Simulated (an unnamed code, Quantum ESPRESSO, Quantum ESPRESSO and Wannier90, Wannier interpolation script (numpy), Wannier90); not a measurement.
# MgCd: spin Hall conductivity from Wannier functions

Wanted: a Wannier model of MgCd with spin–orbit coupling and its spin Hall conductivity.

Calculated with Quantum ESPRESSO and Wannier90; PBE, plane waves, spinors with spin–orbit coupling; Wannier interpolation.

## Step 1: Set-up

It takes space group Pm-3m (No. 221, cubic). The conventional cell has a = 3.473 Å, b = 3.473 Å, c = 3.473 Å, α = 90.00°, β = 90.00°, γ = 90.00°. Mg has 8 Cd at 3.01 Å nearest. Nearest to Cd lie 8 Mg at 3.01 Å. Farther neighbours are not listed.

Coordinates:

```cif
data_structure
_symmetry_space_group_name_H-M 'Pm-3m'
_symmetry_Int_Tables_number 221
_cell_length_a 3.4731
_cell_length_b 3.4731
_cell_length_c 3.4731
_cell_angle_alpha 90.000
_cell_angle_beta 90.000
_cell_angle_gamma 90.000
_cell_volume 41.89
loop_
_atom_site_label
_atom_site_type_symbol
_atom_site_symmetry_multiplicity
_atom_site_Wyckoff_symbol
_atom_site_fract_x
_atom_site_fract_y
_atom_site_fract_z
_atom_site_occupancy
Mg1 Mg 1 b 0.50000 0.50000 0.50000 1
Cd1 Cd 1 a 0.00000 0.00000 0.00000 1
```

The cell is taken from the Materials Project. The cell comes from a database of computed structures and need not be a phase that has been made.

## Step 2: Self-consistent run

Without spin–orbit coupling the spin Hall conductivity of a non-magnetic crystal vanishes, so the run uses two-component states. It also sets the energy scale for the windows of the Wannier step.

Contents of scf.in:

```
&control
  calculation = 'scf', prefix = 'w', outdir = './tmp', pseudo_dir = './pseudo'
/
&system
  ibrav = 0, nat = 2, ntyp = 2
  ecutwfc = 87
  occupations = 'smearing', smearing = 'fd', degauss = 0.003675
  nbnd = 45
  noncolin = .true., lspinorb = .true.
/
&electrons
  conv_thr = 1e-09, mixing_beta = 0.4, mixing_mode = 'plain', electron_maxstep = 100
/
CELL_PARAMETERS angstrom
 3.47309620 0.00000000 0.00000000
 0.00000000 3.47309620 0.00000000
 0.00000000 0.00000000 3.47309620
ATOMIC_SPECIES
 Mg 1.0 Mg.upf
 Cd 1.0 Cd.upf
ATOMIC_POSITIONS crystal
 Mg 0.50000000 0.50000000 0.50000000
 Cd 0.00000000 0.00000000 0.00000000
K_POINTS automatic
 6 6 6 0 0 0
```

The run is started by

```
$ OMP_NUM_THREADS=1 mpirun -n 4 pw.x -nk 4 -in scf.in > scf.out
```

What it wrote:

```text
[excerpt: banner, timings and solver notes left out]
Program PWSCF v.7.5 starts
     bravais-lattice index     =            0
     lattice parameter (alat)  =       6.5632  a.u.
     unit-cell volume          =     282.7138 (a.u.)^3
     number of atoms/cell      =            2
     number of atomic types    =            2
     number of electrons       =        30.00
     number of Kohn-Sham states=           45
     kinetic-energy cutoff     =      87.0000  Ry
     charge density cutoff     =     348.0000  Ry
     scf convergence threshold =      1.0E-09
     mixing beta               =       0.4000
     number of iterations used =            8  plain     mixing
     Exchange-correlation= PBE
                           (   1   4   3   4   0   0   0)
     Non magnetic calculation with spin-orbit
     celldm(1)=   6.563201  celldm(2)=   0.000000  celldm(3)=   0.000000
     celldm(4)=   0.000000  celldm(5)=   0.000000  celldm(6)=   0.000000
     crystal axes: (cart. coord. in units of alat)
               a(1) = (   1.000000   0.000000   0.000000 )
               a(2) = (   0.000000   1.000000   0.000000 )
               a(3) = (   0.000000   0.000000   1.000000 )
     reciprocal axes: (cart. coord. in units 2 pi/alat)
               b(1) = (  1.000000  0.000000  0.000000 )
               b(2) = (  0.000000  1.000000  0.000000 )
               b(3) = (  0.000000  0.000000  1.000000 )
     PseudoPot. # 1 for Mg read from file:
     ./pseudo/Mg.upf
     Pseudo is Norm-conserving, Zval = 10.0
     Generated using ONCVPSP code by D. R. Hamann
     PseudoPot. # 2 for Cd read from file:
     ./pseudo/Cd.upf
     Pseudo is Norm-conserving + core correction, Zval = 20.0
     Generated using ONCVPSP code by D. R. Hamann
     atomic species   valence    mass     pseudopotential
     Mg               10.00     1.00000     Mg( 1.00)
     Cd               20.00     1.00000     Cd( 1.00)
     48 Sym. Ops., with inversion, found
   Cartesian axes
     site n.     atom                  positions (alat units)
         1        Mg     tau(   1) = (   0.5000000   0.5000000   0.5000000  )
         2        Cd     tau(   2) = (   0.0000000   0.0000000   0.0000000  )
     number of k points=    20  Fermi-Dirac smearing, width (Ry)=  0.0037
                       cart. coord. in units 2pi/alat
        k(    1) = (   0.0000000   0.0000000   0.0000000), wk =   0.0046296
        k(    2) = (   0.0000000   0.0000000   0.1666667), wk =   0.0277778
[... cut ...]
    19.9415  19.9415  27.0246  27.0277  27.0406
          k = 0.3333 0.3333-0.5000 (  3874 PWs)   bands (ev):
   -92.0991 -92.0991 -65.4729 -65.4729 -57.1892 -57.1892 -51.3612 -51.3612
   -51.3603 -51.3603 -32.4371 -32.4371 -32.1494 -32.1494 -32.1482 -32.1482
     1.5014   1.5014   1.5310   1.5310   2.0507   2.0507   2.3795   2.3795
     2.4683   2.4683   8.5727   8.5727   9.4726   9.4726  12.7129  12.7129
    13.5051  13.5051  14.0692  14.0692  14.1059  14.1059  17.6248  17.6248
    17.7657  17.7657  28.0161  28.0162  28.9917
          k = 0.3333-0.5000-0.5000 (  3868 PWs)   bands (ev):
   -92.0990 -92.0990 -65.4729 -65.4729 -57.1894 -57.1894 -51.3615 -51.3615
   -51.3606 -51.3606 -32.4375 -32.4375 -32.1498 -32.1498 -32.1487 -32.1487
     1.4721   1.4721   1.5139   1.5139   2.0106   2.0106   2.4226   2.4226
     2.5310   2.5310  10.2199  10.2199  10.5081  10.5081  10.6719  10.6719
    12.4247  12.4247  14.8074  14.8074  15.3043  15.3043  15.3813  15.3813
    15.9218  15.9218  29.6976  29.6976  30.2264
          k =-0.5000-0.5000-0.5000 (  3912 PWs)   bands (ev):
   -92.0994 -92.0994 -65.4728 -65.4728 -57.1898 -57.1898 -51.3616 -51.3616
   -51.3616 -51.3616 -32.4379 -32.4379 -32.1497 -32.1497 -32.1497 -32.1497
     1.4702   1.4702   1.4702   1.4702   1.9668   1.9668   2.5318   2.5318
     2.5318   2.5318  11.5226  11.5226  11.8879  11.8879  11.8879  11.8879
    12.3938  12.3938  13.5715  13.5715  13.5715  13.5715  13.6258  13.6258
    14.1678  14.1678  32.4530  32.4530  32.4531
     the Fermi energy is    10.9587 ev
!    total energy              =    -469.41157810 Ry
     estimated scf accuracy    <          5.5E-10 Ry
     smearing contrib. (-TS)   =      -0.00056752 Ry
     internal energy E=F+TS    =    -469.41101058 Ry
     The total energy is F=E-TS. E is the sum of the following terms:
     one-electron contribution =    -285.71601923 Ry
     hartree contribution      =     145.64057031 Ry
     xc contribution           =     -64.30890352 Ry
     ewald contribution        =    -265.02665815 Ry
     convergence has been achieved in   8 iterations
     XML data file, charge density, pseudopotentials, collected wavefunctions
     Called by init_run:
     Called by electrons:
     Called by c_bands:
     Called by *egterg:
     Called by h_psi:
                                        0.00s GPU  (     180 calls)
     General routines
     Parallel routines
=------------------------------------------------------------------------------=
   JOB DONE.
=------------------------------------------------------------------------------=
=------------------------------------------------------------------------------=
   JOB DONE.
=------------------------------------------------------------------------------=
```

It took 18 s on 4 MPI ranks of Intel Xeon Platinum 8488C (Sapphire Rapids), shared host; 69 s of CPU time.

Read from the output:

```yaml
fermi_energy: 10.96 eV
```

The run, held to time reversal, converged; its Fermi energy lies at 10.96 eV on this program's zero.

## Step 3: States along a path

A path that lies mostly off the mesh serves as the test of the interpolation.

Contents of bands.in:

```
&control
  calculation = 'bands', prefix = 'w', outdir = './tmp', pseudo_dir = './pseudo', verbosity = 'low'
/
&system
  ibrav = 0, nat = 2, ntyp = 2
  ecutwfc = 87
  occupations = 'smearing', smearing = 'fd', degauss = 0.003675
  nbnd = 45
  noncolin = .true., lspinorb = .true.
/
&electrons
  conv_thr = 1e-09, mixing_beta = 0.4, mixing_mode = 'plain', electron_maxstep = 100, diago_full_acc = .true.
/
CELL_PARAMETERS angstrom
 3.47309620 0.00000000 0.00000000
 0.00000000 3.47309620 0.00000000
 0.00000000 0.00000000 3.47309620
ATOMIC_SPECIES
 Mg 1.0 Mg.upf
 Cd 1.0 Cd.upf
ATOMIC_POSITIONS crystal
 Mg 0.50000000 0.50000000 0.50000000
 Cd 0.00000000 0.00000000 0.00000000
K_POINTS crystal_b
6
 0.00000000 0.00000000 0.00000000 10
 0.00000000 0.50000000 0.00000000 10
 0.50000000 0.50000000 0.00000000 10
 0.00000000 0.00000000 0.00000000 10
 0.50000000 0.50000000 0.50000000 10
 0.00000000 0.50000000 0.00000000 10
```

The run is started by

```
$ OMP_NUM_THREADS=1 mpirun -n 4 pw.x -nk 4 -in bands.in > bands.out
```

What it wrote:

```text
[excerpt: banner, timings and solver notes left out]
[banner, memory and clock lines left out]
     bravais-lattice index     =            0
     lattice parameter (alat)  =       6.5632  a.u.
     unit-cell volume          =     282.7138 (a.u.)^3
     number of atoms/cell      =            2
     number of atomic types    =            2
     number of electrons       =        30.00
     number of Kohn-Sham states=           45
     kinetic-energy cutoff     =      87.0000  Ry
     charge density cutoff     =     348.0000  Ry
     Exchange-correlation= PBE
[...]
k = 0.0000 0.5000 0.0000 (  3868 PWs)   bands (ev):
   -92.0989 -92.0989 -65.4733 -65.4733 -57.1876 -57.1876 -51.3600 -51.3600
   -51.3565 -51.3565 -32.4346 -32.4346 -32.1485 -32.1485 -32.1440 -32.1440
     1.5176   1.5176   1.5861   1.5861   2.1785   2.1785   2.2351   2.2351
     2.3752   2.3752   5.9251   5.9251   6.3526   6.3526  17.2645  17.2645
    17.5774  17.5774  17.7341  17.7341  19.1325  19.1325  19.1823  19.1823
    20.2252  20.2252  20.4651  20.4651  21.3867
     XML data file, pseudopotentials, collected wavefunctions
                                        0.00s GPU  (     587 calls)
                                        0.00s GPU  (     587 calls)
```

It took 44 s on 4 MPI ranks; 2.9 min of CPU time.

## Step 4: States on the Wannier mesh

This interface needs every point of a uniform mesh, without symmetry, and many empty states for the outer window.

Contents of nscf.in:

```
&control
  calculation = 'nscf', prefix = 'w', outdir = './tmp', pseudo_dir = './pseudo', verbosity = 'low'
/
&system
  ibrav = 0, nat = 2, ntyp = 2
  ecutwfc = 87
  occupations = 'smearing', smearing = 'fd', degauss = 0.003675
  nbnd = 70
  noncolin = .true., lspinorb = .true.
  nosym = .true., noinv = .true.
/
&electrons
  conv_thr = 1e-09, mixing_beta = 0.4, mixing_mode = 'plain', electron_maxstep = 100, diago_full_acc = .true.
/
CELL_PARAMETERS angstrom
 3.47309620 0.00000000 0.00000000
 0.00000000 3.47309620 0.00000000
 0.00000000 0.00000000 3.47309620
ATOMIC_SPECIES
 Mg 1.0 Mg.upf
 Cd 1.0 Cd.upf
ATOMIC_POSITIONS crystal
 Mg 0.50000000 0.50000000 0.50000000
 Cd 0.00000000 0.00000000 0.00000000
K_POINTS crystal
64
 0.0000000000 0.0000000000 0.0000000000 0.01562500
 0.0000000000 0.0000000000 0.2500000000 0.01562500
 0.0000000000 0.0000000000 0.5000000000 0.01562500
 ... (the rest of the uniform mesh)
```

The run is started by

```
$ OMP_NUM_THREADS=1 mpirun -n 4 pw.x -nk 4 -in nscf.in > nscf.out
```

What it wrote:

```text
[excerpt: banner, timings and solver notes left out]
[banner, memory and clock lines left out]
     bravais-lattice index     =            0
     lattice parameter (alat)  =       6.5632  a.u.
     unit-cell volume          =     282.7138 (a.u.)^3
     number of atoms/cell      =            2
     number of atomic types    =            2
     number of electrons       =        30.00
     number of Kohn-Sham states=           70
     kinetic-energy cutoff     =      87.0000  Ry
     charge density cutoff     =     348.0000  Ry
[...]
12.4513  12.4513  18.0094  18.0094  18.1218  18.1218  18.6352  18.6352
    23.5376  23.5376  23.7960  23.7960  23.8229  23.8229  26.0975  26.0975
    29.2678  29.2678  29.2848  29.2848  29.2926  29.2926  30.2433  30.2433
    30.5228  30.5228  33.4606  33.4606  36.1899  36.1899  36.4951  36.4951
    36.5526  36.5526  39.6655  39.6655  39.6702  39.6702
     the Fermi energy is    11.2985 ev
     (compare with:    10.9587 eV, computed in scf)
     XML data file, pseudopotentials, collected wavefunctions
                                        0.00s GPU  (     802 calls)
                                        0.00s GPU  (     802 calls)
```

Run time: 1.7 min. Hardware: 4 MPI ranks.

## Step 5: Overlaps, projections and spin matrices

Overlaps between neighbouring points give spreads and the position operator; the spin matrices serve the spin current.

Contents of pw2wan.in:

```
&inputpp
  outdir = './tmp', prefix = 'w', seedname = 'w'
  write_mmn = .true., write_amn = .true., write_spn = .true., spn_formatted = .true.
/
```

The run is started by

```
$ OMP_NUM_THREADS=1 mpirun -n 4 pw2wannier90.x -in pw2wan.in > pw2wannier90.out
```

What it wrote:

```text
[excerpt: banner, timings and solver notes left out]
[banner, memory and clock lines left out]
     Reading nscf_save data
     ./tmp/w.save/
     IMPORTANT: XC functional enforced from input :
     Exchange-correlation= PBE
                           (   1   4   3   4   0   0   0)
     Any further DFT definition will be discarded
     Please, verify this is what you really want
     Reading collected, re-writing distributed wavefunctions
      Spin CASE ( non-collinear )
  Wannier mode is: standalone
  -----------------
  *** Reading nnkp
  -----------------
[...]
0.500000    0.500000    0.500000  1  1  1    1.000000
[... cut ...]
  *** Compute  A projections
  Number of local k points =       64
  AMN calculated
  ---------------
  *** Compute  M
  ---------------
  Number of local k points =       64
  MMN calculated
  ------------------
  *** Compute  Spin
  ------------------
  Number of local k points =       64
  SPIN calculated
  *** Orbital terms are not computed
  *** SHC terms are not computed
  ----------------
  *** Write bands
  ----------------
  *** Plot info is not printed
  *** Parity info is not printed
  ------------
  *** Stop pp
  ------------
     Internal routines:
     Internal routines:
```

Elapsed: 16 s, on 4 MPI ranks; 64 s of CPU time.

## Step 6: Wannier90

The subspace is chosen for smoothness across the zone with the frozen states kept; with no localisation steps the functions are the projections of the trial orbitals on that subspace.

Contents of w.win:

```
num_wann = 26
num_bands = 54
exclude_bands = 1-16
dis_win_max = 36.78
dis_froz_max = 13.96
dis_num_iter = 40
dis_conv_tol = 1e-7
dis_mix_ratio = 0.8
num_iter = 0
conv_tol = 1e-6
conv_window = 4
num_print_cycles = 50
guiding_centres = true
spinors = true
spn_formatted = true
write_u_matrices = true
begin projections
f=0.500000,0.500000,0.500000:s;p
f=0.000000,0.000000,0.000000:s;p;d
end projections
begin unit_cell_cart
ang
 3.47309620 0.00000000 0.00000000
 0.00000000 3.47309620 0.00000000
 0.00000000 0.00000000 3.47309620
end unit_cell_cart
begin atoms_frac
Mg 0.50000000 0.50000000 0.50000000
Cd 0.00000000 0.00000000 0.00000000
end atoms_frac
mp_grid = 4 4 4
begin kpoints
 0.0000000000 0.0000000000 0.0000000000
 0.0000000000 0.0000000000 0.2500000000
 0.0000000000 0.0000000000 0.5000000000
 ... (the rest of the uniform mesh)
end kpoints
```

The run is started by

```
$ OMP_NUM_THREADS=1 mpirun -n 4 wannier90.x w > wannier90.out
```

What it wrote:

```text
[excerpt: banners, tables of k-points and intermediate centres left out]
                                    SYSTEM
                                    ------
                              Lattice Vectors (Ang)
                    a_1     3.473096   0.000000   0.000000
                    a_2     0.000000   3.473096   0.000000
                    a_3     0.000000   0.000000   3.473096
                   Unit Cell Volume:      41.89387  (Ang^3)
                        Reciprocal-Space Vectors (Ang^-1)
                    b_1     1.809102   0.000000   0.000000
                    b_2     0.000000   1.809102   0.000000
                    b_3     0.000000   0.000000   1.809102
 *----------------------------------------------------------------------------*
 |   Site       Fractional Coordinate          Cartesian Coordinate (Ang)     |
 +----------------------------------------------------------------------------+
 | mg   1   0.50000   0.50000   0.50000   |    1.73655   1.73655   1.73655    |
 | cd   1   0.00000   0.00000   0.00000   |    0.00000   0.00000   0.00000    |
 *----------------------------------------------------------------------------*
                                ------------
                                K-POINT GRID
[... cut ...]
  WF centre and spread    8  (  1.736548,  1.736548,  1.736548 )     2.13830231
  WF centre and spread    9  ( -0.000000, -0.000000,  0.000000 )     2.26924627
  WF centre and spread   10  (  0.000000, -0.000000,  0.000000 )     2.26924627
  WF centre and spread   11  ( -0.000000,  0.000000,  0.000000 )     2.37442260
  WF centre and spread   12  (  0.000000,  0.000000,  0.000000 )     2.37442261
  WF centre and spread   13  (  0.000000,  0.000000,  0.000000 )     2.37442805
  WF centre and spread   14  ( -0.000000, -0.000000,  0.000000 )     2.37442805
  WF centre and spread   15  ( -0.000000, -0.000000, -0.000000 )     2.37442805
  WF centre and spread   16  ( -0.000000,  0.000000,  0.000000 )     2.37442805
  WF centre and spread   17  (  0.000000, -0.000000,  0.000000 )     0.60112142
  WF centre and spread   18  ( -0.000000, -0.000000, -0.000000 )     0.60112142
  WF centre and spread   19  ( -0.000000, -0.000000,  0.000000 )     0.60201031
  WF centre and spread   20  (  0.000000,  0.000000,  0.000000 )     0.60201031
  WF centre and spread   21  (  0.000000,  0.000000, -0.000000 )     0.60201031
  WF centre and spread   22  (  0.000000,  0.000000,  0.000000 )     0.60201031
  WF centre and spread   23  (  0.000000, -0.000000,  0.000000 )     0.60112142
  WF centre and spread   24  ( -0.000000,  0.000000,  0.000000 )     0.60112142
  WF centre and spread   25  ( -0.000000, -0.000000,  0.000000 )     0.60201033
  WF centre and spread   26  ( -0.000000, -0.000000, -0.000000 )     0.60201033
  Sum of centres and spreads ( 13.892385, 13.892385, 13.892385 )    42.05204593
         Spreads (Ang^2)       Omega I      =    25.036985012
        ================       Omega D      =     0.000176923
                               Omega OD     =    17.014883999
    Final Spread (Ang^2)       Omega Total  =    42.052045934
 Writing checkpoint file w.chk... done
 *---------------------------------------------------------------------------*
 |                               PLOTTING                                    |
 *---------------------------------------------------------------------------*
 *===========================================================================*
 *===========================================================================*
 All done: wannier90 exiting
```

Hardware: 4 MPI ranks.

Wannier90's subspace iteration was stopped at its cap, which is common practice; the check of the interpolation is the first test of the model.

Numbers from this step:

```
gauge-invariant spread : 25.04 Å²
diagonal spread        : 1.77e-4 Å²
off-diagonal spread    : 17.01 Å²
total spread           : 42.05 Å²
```

(Part 1 of 2 ends here.)

[Logs and program files are shortened in this print: banners, set-up blocks, solver, clock and traceback lines can be left out without a mark of their own.]

[Logs are printed without paths, hosts, clocks, repeated set-up lines and the standing remarks that a program may print on its own settings, such as how far it seeks lower states.]

[Hosts, paths, dates, database ids (printed as entryN), source tags and the programs' standing remarks are cut or masked in the printed files.]

[Where a cell is said to come from a database of computed structures, the database is the Materials Project.]

[Lattice constants of own cells that a recipe calls measured were typed without a cited source.]
